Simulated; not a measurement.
# Bands by layer and vacuum level of trilayer T-TaS2, part 2 of 4

How far below the vacuum do the levels of trilayer T-TaS2 lie, and where along the normal do they sit? The plain 1×1 cell leaves out the charge-density wave that the real sheet forms.

DFT, PBEsol, plane-wave PAW, default files, scalar-relativistic (the session's first sound run).

So far. Step 2 (The crystal that the slab is cut from): At the Fermi level the DOS is 1.77 states/eV a cell, and on the broadened curves Ta 5d holds 69 % of the total there.

## Step 3: Layer-resolved bands, DOS and potential (continued)

A(k,E), top over k along the path and E. Zero: Fermi level.

Ten even steps from '_' (0.0 eV⁻¹) to '@' (5.5 eV⁻¹), each cell a mean:
```
______..------::::::..______..::::..________..--::..________
____--++====..__________________________..==++==++++--______
::--::____..--::..________________..::==##**==----++**##--::
**--....______..::..__________..::==**++..____________::****
****==--::::......::::..__..::--**--..__________________::**
__..--++==----====++==::::::++==..____________________::::__
________..--========**@@@@@@++--..__________________::::____
______________________..::......----::____________::..______
______________________==++==..____..::----::::::::..________
________________..::====..--++--....____....::::____________
____________::::::==--______::--====------::::::..__________
________::--..::==--..........::..::----::::::::--::..______
....::--..__::----....______....::____..........::==----....
**++--::::++++--..____......____::::..............::--::==**
==++**##**--..::----==**####++==--========++========++**++==
__..::--::::----::::--......----::::--::::::------------..__
::--::..::++==--::..__________..::::--==::::::::::::....--::
##==----==--::--::..............::::--::..........::::--==##
..::::--::..........__________........::::____________..::..
__________________..............________..::______..::::____
____________________________________________::::::::________
____________________________________________________________
```
Columns: k along the path (Å⁻¹) from 0 to 2.96; rows upwards: E (eV) from -7.7 to 3.49.

A(k,E), middle over k along the path and E. Zero: Fermi level.

Values in eV⁻¹, 12 rows by 16 columns, each cell a mean:
```
0.2 1.5 2.2 1.4 1.1 1.1 0.4 0.7 0.8 0.5 0.5 1.5 2.5 2.1 0.7 0.2
2.4 1.3 0.6 1.4 1.3 0.6 0.1 0.3 1.0 1.8 3.0 2.4 1.5 1.9 3.1 2.5
3.1 2.4 1.8 1.9 2.2 1.7 1.4 1.7 2.7 2.0 0.4 0.1 0.1 0.1 0.7 2.9
0.2 0.9 1.8 1.9 2.2 3.6 4.4 4.0 1.9 0.6 0.2 0.1 0.1 0.6 1.3 0.3
0.1 0.1 0.1 0.2 0.3 1.0 3.5 2.1 0.7 1.5 1.8 1.5 1.4 1.3 0.2 0.1
0.1 0.1 0.2 1.0 1.6 3.2 1.4 2.6 2.8 2.1 1.8 1.8 1.8 0.4 0.1 0.1
0.7 1.4 1.8 1.9 2.9 1.5 0.4 0.8 2.0 1.7 1.7 1.7 1.7 2.2 1.4 0.8
4.1 2.9 3.7 3.1 2.4 2.0 2.9 2.3 2.4 3.0 3.0 2.7 2.1 2.5 3.1 4.1
1.0 2.8 1.9 2.6 2.4 2.1 1.6 2.0 2.0 2.2 1.7 2.2 2.8 2.7 2.8 1.1
4.1 2.3 2.7 1.6 0.8 0.8 0.8 0.8 0.8 1.1 2.0 1.3 1.4 1.6 1.9 4.0
1.2 1.9 1.1 1.1 1.2 0.5 0.3 0.4 0.9 1.2 1.4 1.5 0.5 0.9 1.9 1.4
0.1 0.1 0.1 0.1 0.1 0.6 0.8 0.7 0.3 0.1 0.1 0.6 1.5 1.2 0.2 0.1
```
Columns: k along the path (Å⁻¹) from 0 to 2.96; rows upwards: E (eV) from -7.7 to 3.49.

Peaks of A(k,E) at the labelled points: for each region the eleven nearest the zero at most, each over 6 % of that point's highest, and the highest may be left out; weight and spread sum the levels within three half widths or 0.3 eV, so near peaks share levels. Peaks of the spectral function, the first 40 of 84 rows:

```tsv
point	weight on	E (eV)	A (1/eV)	weight near the peak	rms spread of levels (eV)
K	total	-5.62	32.53	12	0.091
K	total	-5.32	22.38	12	0.148
K	total	-3.58	24.21	14	0.119
K	total	-3.46	25.24	14	0.119
K	total	-3.08	8.537	2	0
K	total	1.36	30.56	10	0.033
K	total	1.66	16.76	6	0.113
K	total	2.06	14.16	4	0
K	top	-5.62	3.91	1.208	0.087
K	top	-5.32	7.743	3.005	0.124
K	top	-3.58	6.373	3.28	0.109
K	top	-3.08	1.252	0.235	0
K	top	1.34	8.194	2.561	0.026
K	top	1.66	5.737	1.753	0.084
K	top	2.06	3.163	0.851	0
K	middle	-5.62	11.77	4.68	0.103
K	middle	-5.32	4.163	3.595	0.129
K	middle	-3.92	4.068	2.333	0.1
K	middle	-3.72	6.307	4.372	0.19
K	middle	-3.44	6.572	3.527	0.139
K	middle	-3.06	3.58	0.948	0
K	middle	1.36	10.38	3.707	0.041
K	middle	2.06	5.919	1.766	0
Γ	total	-6.44	6.702	2	0
Γ	total	-5.62	6.676	2	0
Γ	total	-3.94	36.05	12	0.027
Γ	total	-3.48	8.331	2	0
Γ	total	-2.44	6.874	2	0
Γ	total	-1.3	8.248	2	0
Γ	total	-0.76	22.8	12	0.11
Γ	total	0.1	38.43	14	0.058
Γ	total	0.76	8.074	2	0
Γ	total	1.14	7.347	2	0
Γ	top	-6.44	2.156	0.656	0
Γ	top	-5.62	1.632	0.488	0
Γ	top	-3.94	8.874	2.895	0.023
Γ	top	-3.5	1.759	0.407	0
Γ	top	-2.44	1.87	0.553	0
Γ	top	-1.3	1.648	0.408	0
Γ	top	-0.76	4.888	2.146	0.095
```

The DOS has structure finer than the step of the table below, so its rows give means over 0.5 eV, whole bins alone (the curve runs from -16.9 to 3.23 eV). Peaks (eV: height): total -12.88: 11.9, -5.38: 8.85, -3.88: 18.0, -2.58: 8.50; S 3p -5.38: 5.92, -4.78: 4.44, -3.88: 11.2, -2.58: 6.61; Ta 5d -3.88: 5.85, 1.62: 4.00, 2.33: 6.31, 2.83: 6.33; S 3s -12.88: 9.93; Ta 6s -14.28: 0.572, -13.97: 0.557, -13.57: 0.531, 2.83: 0.552.

* holds the states left over by the projection beside any projected weight of its own. Table of DOS by E, zero at the Fermi level; means over each step; values in states/eV/cell:

```tsv
E (eV)	total	S 3p	Ta 5d	S 3s	Ta 6s	Ta 6p*
-16.0	0	0	0	0	0	0
-15.5	0.00756	5.4e-5	0	0.00435	0.00314	6.9e-6
-15.0	0.553	0.00947	0.00127	0.328	0.212	0.00147
-14.5	1.50	0.0518	0.0145	0.936	0.491	0.00822
-14.0	2.16	0.0892	0.0871	1.49	0.477	0.0184
-13.5	6.33	0.170	0.872	4.80	0.432	0.0454
-13.0	10.4	0.219	1.39	8.45	0.260	0.0953
-12.5	3.02	0.0603	0.208	2.66	0.0385	0.0375
-12.0	0.00120	2.6e-5	1.5e-5	0.00114	4.1e-6	1.7e-5
-11.5	0	0	0	0	0	0
-11.0	0	0	0	0	0	0
-10.5	0	0	0	0	0	0
-10.0	0	0	0	0	0	0
-9.5	0	0	0	0	0	0
-9.0	0	0	0	0	0	0
-8.5	0	0	0	0	0	0
-8.0	0	0	0	0	0	0
-7.5	0.00530	0.00322	0.00137	2.3e-4	4.5e-4	3.4e-5
-7.0	1.35	0.812	0.344	0.0330	0.149	0.0117
-6.5	3.58	2.21	0.874	0.120	0.343	0.0383
-6.0	5.58	3.72	1.29	0.164	0.344	0.0709
-5.5	6.87	4.72	1.49	0.258	0.264	0.128
-5.0	5.49	3.72	1.28	0.204	0.172	0.110
-4.5	5.89	3.69	1.69	0.225	0.157	0.125
-4.0	14.2	8.94	4.52	0.402	0.117	0.270
-3.5	7.83	5.18	2.11	0.316	0.0583	0.166
-3.0	5.92	4.64	0.917	0.178	0.0426	0.149
-2.5	7.43	5.83	1.18	0.184	0.0473	0.177
-2.0	5.01	4.15	0.672	0.0685	0.00765	0.114
-1.5	2.16	1.67	0.404	0.0332	0.00638	0.0421
-1.0	1.79	0.869	0.818	0.0409	0.0202	0.0435
-0.5	2.89	0.983	1.72	0.0630	0.0335	0.0866
0.0	4.39	1.12	3.03	0.0655	0.0388	0.139
0.5	3.93	1.13	2.63	0.0303	0.0222	0.119
1.0	4.14	1.37	2.58	0.0290	0.0350	0.133
1.5	4.80	1.35	3.21	0.0393	0.0492	0.160
2.0	4.83	1.08	3.51	0.0323	0.0578	0.150
2.5	6.30	0.821	5.03	0.0264	0.250	0.172
```

Sums over each group's atoms; a table of it gives point samples, which can step over narrow peaks. The DOS of the group by E, zero at the Fermi level; 7 of 12 lines; values in states/eV:

```tsv
E (eV)	other layers: S 3p	layer 1: S 3p	layer 2: Ta 5d	other layers: Ta 5d	layer 3: S 3p	middle: Ta 5d	other layers: S 3s
-16	0	0	0	0	0	0	0
-15	0.00509	0.00138	2.8e-4	2.8e-4	9.4e-4	2.8e-4	0.227
-14	0.0633	0.00946	0.0222	0.0222	0.0178	0.0334	1.02
-13	0.148	0.0299	0.501	0.501	0.0376	0.427	5.54
-12	0	0	0	0	0	0	0
-11	0	0	0	0	0	0	0
-10	0	0	0	0	0	0	0
-9	0	0	0	0	0	0	0
-8	0	0	0	0	0	0	0
-7	0.536	0.0691	0.0855	0.0855	0.131	0.141	0.0234
-6	2.68	0.302	0.441	0.441	0.893	0.486	0.105
-5	1.88	0.722	0.380	0.380	0.316	0.279	0.0925
-4	6.51	1.55	1.64	1.64	1.66	1.61	0.283
-3	3.03	0.715	0.234	0.234	0.712	0.318	0.109
-2	2.29	0.757	0.182	0.182	0.681	0.218	0.0373
-1	0.481	0.114	0.288	0.288	0.112	0.211	0.0246
0	0.755	0.188	1.01	1.01	0.170	1.08	0.0453
1	0.883	0.260	0.895	0.895	0.248	0.768	0.0227
2	0.793	0.187	1.07	1.07	0.158	1.22	0.0213
3	0.194	0.0444	0.795	0.795	0.0415	1.07	0.00464
```

This run's widths, added to any smearing of the DOS itself: Gaussian 0.2 eV, Lorentzian 0.2 eV plus 0.05 an eV of depth. The intensity by binding energy, zero at the Fermi level; values in % of the maximum within 13 eV:

```tsv
binding energy (eV)	21.2 eV	100 eV	400 eV	1486.7 eV	8047.8 eV
-1.0	1.52	1.46	1.48	1.68	1.20
-0.5	3.01	2.48	2.45	3.35	2.43
0.0	22.6	13.5	12.8	26.2	19.8
0.5	31.1	20.9	19.5	34.7	25.7
1.0	20.7	17.5	17.0	21.4	14.9
1.5	21.6	25.2	25.4	18.6	10.6
2.0	38.2	50.1	49.3	30.3	15.8
2.5	52.5	67.0	66.9	43.9	24.4
3.0	48.8	60.4	60.9	42.6	24.8
3.5	67.6	72.5	73.1	65.1	41.7
4.0	96.9	96.8	97.0	94.8	62.1
4.5	56.8	61.3	59.9	55.2	36.9
5.0	48.2	57.8	54.6	45.0	29.8
5.5	46.9	53.4	54.3	44.8	30.1
6.0	37.2	37.6	42.2	37.3	26.2
6.5	25.4	25.5	28.5	26.5	19.8
7.0	12.6	12.7	14.3	13.6	10.4
7.5	4.53	5.10	5.74	5.43	4.21
8.0	2.42	3.13	3.60	3.45	2.78
8.5	1.60	2.44	2.91	2.87	2.42
9.0	1.16	2.20	2.73	2.77	2.45
9.5	0.892	2.21	2.86	2.99	2.75
10.0	0.712	2.46	3.31	3.55	3.37
10.5	0.584	3.05	4.23	4.62	4.49
11.0	0.489	4.26	6.05	6.69	6.61
11.5	-	6.96	10.0	11.2	11.1
12.0	-	14.4	21.0	23.3	23.3
12.5	-	37.6	54.7	60.9	60.8
13.0	-	60.9	88.9	101	101
13.5	-	46.6	69.8	80.4	82.0
14.0	-	25.2	39.2	44.9	47.9
14.5	-	14.4	22.8	25.9	29.0
15.0	-	7.96	12.7	14.5	16.4
15.5	-	4.31	6.75	7.67	8.47
16.0	-	2.68	4.10	4.64	4.99
16.5	-	1.87	2.82	3.17	3.36
```

Maxima picked by a test of local sharpness, so broad peaks and shoulders can be missing; peaks within 0.45 eV of a curve's cut are left out. Valence peaks, by row:

```tsv
photon energy (eV)	binding energy (eV)	height (% of the maximum within 13 eV)	main shell	its share (%)
21.2	5.3	50.36	S 3p	56
21.2	3.9	100	Ta 5d	51.97
21.2	2.6	53.23	S 3p	67.25
21.2	0.25	34.05	Ta 5d	79.54
100	13.05	61.23	S 3s	91.33
100	5.25	59.94	S 3p	81.69
100	3.9	100	S 3p	78.1
100	2.6	68.4	S 3p	88.15
100	0.4	21.42	S 3p	55.46
400	13.05	89.46	S 3s	94.53
400	5.3	57.93	S 3p	81.02
400	3.9	100	S 3p	79.68
400	2.6	67.88	S 3p	87.89
400	0.35	20.1	S 3p	59.16
1487	13.05	101.8	S 3s	85.31
1487	5.3	47.49	Ta 5d	56.56
1487	3.9	97.66	Ta 5d	66.19
1487	2.6	44.55	Ta 5d	48.49
1487	0.25	39.18	Ta 5d	86.34
8048	13.05	101.9	S 3s	86.17
8048	5.3	31.77	Ta 5d	66
8048	3.9	63.78	Ta 5d	79.63
8048	2.6	24.89	Ta 5d	68.39
8048	0.25	29.49	Ta 5d	90.28
```

From the Fermi level. Planar mean, electrostatic potential against z:

```tsv
z (Å)	planar mean, electrostatic potential (eV)
0	5.14
1	5.14
2	5.14
3	5.14
4	5.14
5	5.14
6	5.00
7	1.40
8	-7.67
9	-13.7
10	-8.50
11	-6.69
12	3.27
13	-5.62
14	-7.52
15	-15.6
16	-7.71
17	-0.862
18	1.20
19	-7.73
20	-13.7
21	-8.47
22	-6.62
23	3.96
24	5.10
25	5.14
26	5.14
27	5.14
28	5.14
29	5.14
```

Shapes are the site's partial DOS without matrix elements, which overweights lines from ligand s bands. Table of intensity by emission energy less the core level's binding energy, zero at the Fermi level; read off at these points; values in % of the unpolarised maximum:

```tsv
emission energy less the core level's binding energy (eV)	S K-beta	S K-beta, E along x	S K-beta, E along y	S K-beta, E along z	S L2,3	Ta L-beta5
-16.50	0.486	0.460	0.460	0.538	2.33	11.4
-16.00	0.574	0.537	0.537	0.649	3.47	13.0
-15.50	0.718	0.658	0.658	0.838	5.96	15.0
-15.00	0.976	0.873	0.873	1.18	12.2	17.1
-14.50	1.38	1.22	1.22	1.70	22.8	19.5
-14.00	1.88	1.66	1.66	2.32	40.0	21.7
-13.50	2.37	2.01	2.01	3.10	75.3	23.5
-13.00	2.49	1.95	1.95	3.55	99.6	24.6
-12.50	2.00	1.57	1.57	2.85	57.1	25.1
-12.00	1.54	1.33	1.33	1.96	18.7	25.1
-11.50	1.42	1.32	1.32	1.63	8.37	25.0
-11.00	1.49	1.44	1.44	1.61	4.78	25.2
-10.50	1.68	1.65	1.65	1.74	3.11	26.0
-10.00	1.98	1.96	1.96	2.01	2.20	27.6
-9.50	2.42	2.41	2.41	2.42	1.65	30.0
-9.00	3.08	3.09	3.09	3.06	1.30	33.5
-8.50	4.16	4.18	4.18	4.10	1.07	38.1
-8.00	6.10	6.15	6.15	5.99	0.939	44.0
-7.50	10.4	10.5	10.5	10.1	0.934	51.1
-7.00	20.6	21.0	21.0	19.8	1.45	59.3
-6.50	36.2	36.5	36.5	35.8	2.70	68.2
-6.00	51.8	51.6	51.6	52.1	3.57	77.2
-5.50	62.2	64.4	64.4	58.0	4.85	85.7
-5.00	65.0	67.9	67.9	59.2	4.43	92.9
-4.50	74.5	75.3	75.3	73.1	4.88	97.9
-4.00	98.3	98.7	98.7	97.5	7.52	100.0
-3.88	99.9	100	100	99.3	7.74	100.0
-3.50	87.9	87.3	87.3	89.2	6.41	98.8
-3.00	78.9	77.5	77.5	81.8	4.00	94.8
-2.50	78.8	76.4	76.4	83.5	3.89	89.3
-2.00	62.0	59.7	59.7	66.5	1.73	83.1
-1.50	38.2	36.5	36.5	41.5	1.02	77.0
-1.00	24.0	21.8	21.8	28.5	1.07	70.9
-0.50	19.0	16.7	16.7	23.4	1.42	64.4
0.00	12.5	10.6	10.6	15.4	0.889	57.2
0.50	5.62	5.08	5.08	6.49	0.184	49.7
1.00	3.52	3.29	3.29	3.92	0.152	42.3
```

Sums over each group's atoms; left-over states aren't shared out by site. Site centres, by row:

```tsv
group	element	shell	occupied states	centre of occupied part (eV)	centre up to the window's top (eV)
layer 1	S	3s	1.751	-12.18	-12.1
layer 1	S	3p	4.362	-3.796	-3.185
layer 2	Ta	6s	0.6167	-9.755	-7.854
layer 2	Ta	5d	3.865	-4.612	-1.562
layer 3	S	3s	1.749	-12.27	-12.13
layer 3	S	3p	4.353	-4.039	-3.453
middle	Ta	6s	0.6161	-9.732	-7.718
middle	Ta	5d	3.862	-4.575	-1.53
other layers	S	3s	6.997	-12.23	-12.09
other layers	S	3p	17.43	-3.952	-3.352
other layers	Ta	6s	0.6167	-9.755	-7.854
other layers	Ta	5d	3.865	-4.612	-1.562
```

Window up to 3.2 eV. Shell moments, by row:

```tsv
element	shell	occupied states an atom	centre of occupied part (eV)	rms width of occupied part (eV)	centre up to the window's top (eV)	rms width up to the window's top (eV)
S	3s	1.75	-12.23	2.972	-12.1	3.233
S	3p	4.357	-3.94	1.842	-3.341	2.432
Ta	6s	0.6165	-9.748	4.509	-7.808	6.076
Ta	6p*	0.3	-4.565	3.467	-2.553	4.074
Ta	5d	3.864	-4.6	3.5	-1.552	4.086
```

Recipe: projected DOS times atomic cross section and asymmetry factor (linear light, 0° from the polarisation), occupied states only, Fermi edge at 77 K, a Lorentzian width of 0.2 eV growing by 0.05 eV per eV of binding energy, and a resolution of 0.2 eV. Each atom is damped by exp[−depth/(λ cos θ)], θ = 60° from the normal, λ from the universal curve. The files freeze Ta 4f, so the spectra stop above those lines. Curves are cut 10 eV under the photon energy, above any shell that the free atom's threshold puts out of reach, or at the lower edge of the window: 11.2 eV at 21.2 eV, 16.9 eV at 100 eV, 16.9 eV at 400 eV, 16.9 eV at 1486.7 eV and 16.9 eV at 8047.8 eV. A star in tables and legends marks shells that hold the states left over by the projection (1.1 % of the filled ones), a stand-in for orbitals that the files don't project on. Matrix elements of the solid and inelastic losses aren't modelled, nor non-dipole terms, which matter above 3 keV.

Share of each shell in the spectrum's area (%), by photon energy:

```tsv
shell	21.2 eV	100 eV	400 eV	1486.7 eV	8047.8 eV
S 3s	0.0	26.8	36.5	38.8	48.9
S 3p	52.4	60.5	54.3	17.8	3.2
Ta 6s	0.0	0.3	0.7	1.5	6.4
Ta 5d	47.2	12.4	8.4	41.7	40.7
```

Cross sections used, in Mb an electron:

```tsv
shell	21.2 eV	100 eV	400 eV	1486.7 eV	8047.8 eV
S 3s	-	0.12	0.013	9.8e-4	1.5e-5
S 3p	1.1	0.13	0.0092	2.5e-4	8.4e-7
Ta 6s	0.025	0.0085	0.0016	2.3e-4	1.1e-5
Ta 5d	5.2	0.059	0.0060	0.0012	1.6e-5
```

Regions along c: top from 19.6 to 25.8 Å, middle from 12.5 to 17.1 Å.

States with weight above 0.08 nearest the zero at K of the zone, within the window kept, -7.1 to 3.5 eV (levels that the program groups as degenerate share a row):

```tsv
E (eV)	weight, total	weight, top	weight, middle	spin
1.33	1.00	0.30	0.29	down
1.33	1.00	0.30	0.29	up
1.34	2.00	0.43	0.86	down
1.34	2.00	0.43	0.86	up
1.36	1.00	0.43	0.00	down
1.36	1.00	0.43	0.00	up
1.42	1.00	0.13	0.70	down
1.42	1.00	0.13	0.70	up
1.66	2.00	0.75	0.11	down
1.66	2.00	0.75	0.11	up
```

States with weight above 0.08 nearest the zero at Γ of the zone, within the window kept, -7.1 to 3.5 eV (levels that the program groups as degenerate share a row):

```tsv
E (eV)	weight, total	weight, top	weight, middle	spin
-0.64	2.00	0.30	0.85	down
-0.64	2.00	0.30	0.85	up
0.07	2.00	0.65	0.45	down
0.07	2.00	0.65	0.45	up
0.09	2.00	0.84	0.00	down
0.09	2.00	0.84	0.00	up
0.13	2.00	0.19	1.54	down
0.13	2.00	0.19	1.54	up
0.25	1.00	0.25	0.29	down
0.25	1.00	0.25	0.29	up
```

The largest force component on a free atom is 0.152 eV/Å, so the geometry isn't quite at rest for these settings. The starting moments died away, so the state found is non-magnetic. At the Fermi level the DOS is 4.48 states/eV a cell, and on the broadened curves Ta 5d holds 70 % of the total there.

Measured cost: 1.9 min on 4 threads of Arm Neoverse N1, shared host (SCF, states at listed k-points, fields at the nuclei and DOS, PBEsol, spin-polarised, TaS2, 9 atoms, k-mesh 12×12×1, cutoff 420 eV).

(Continued in part 3 of 4.)

[Logs are printed without paths, hosts, clocks, repeated set-up lines and the standing remarks that a program may print on its own settings, such as how far it seeks lower states.]

[Hosts, paths, dates, database ids (printed as entryN), source tags and the programs' standing remarks are cut or masked in the printed files.]

[Maps of the electrostatic potential energy from the program leave out the sawtooth potential of an applied field or a dipole correction, so their vacuum need not be flat; work functions include it.]
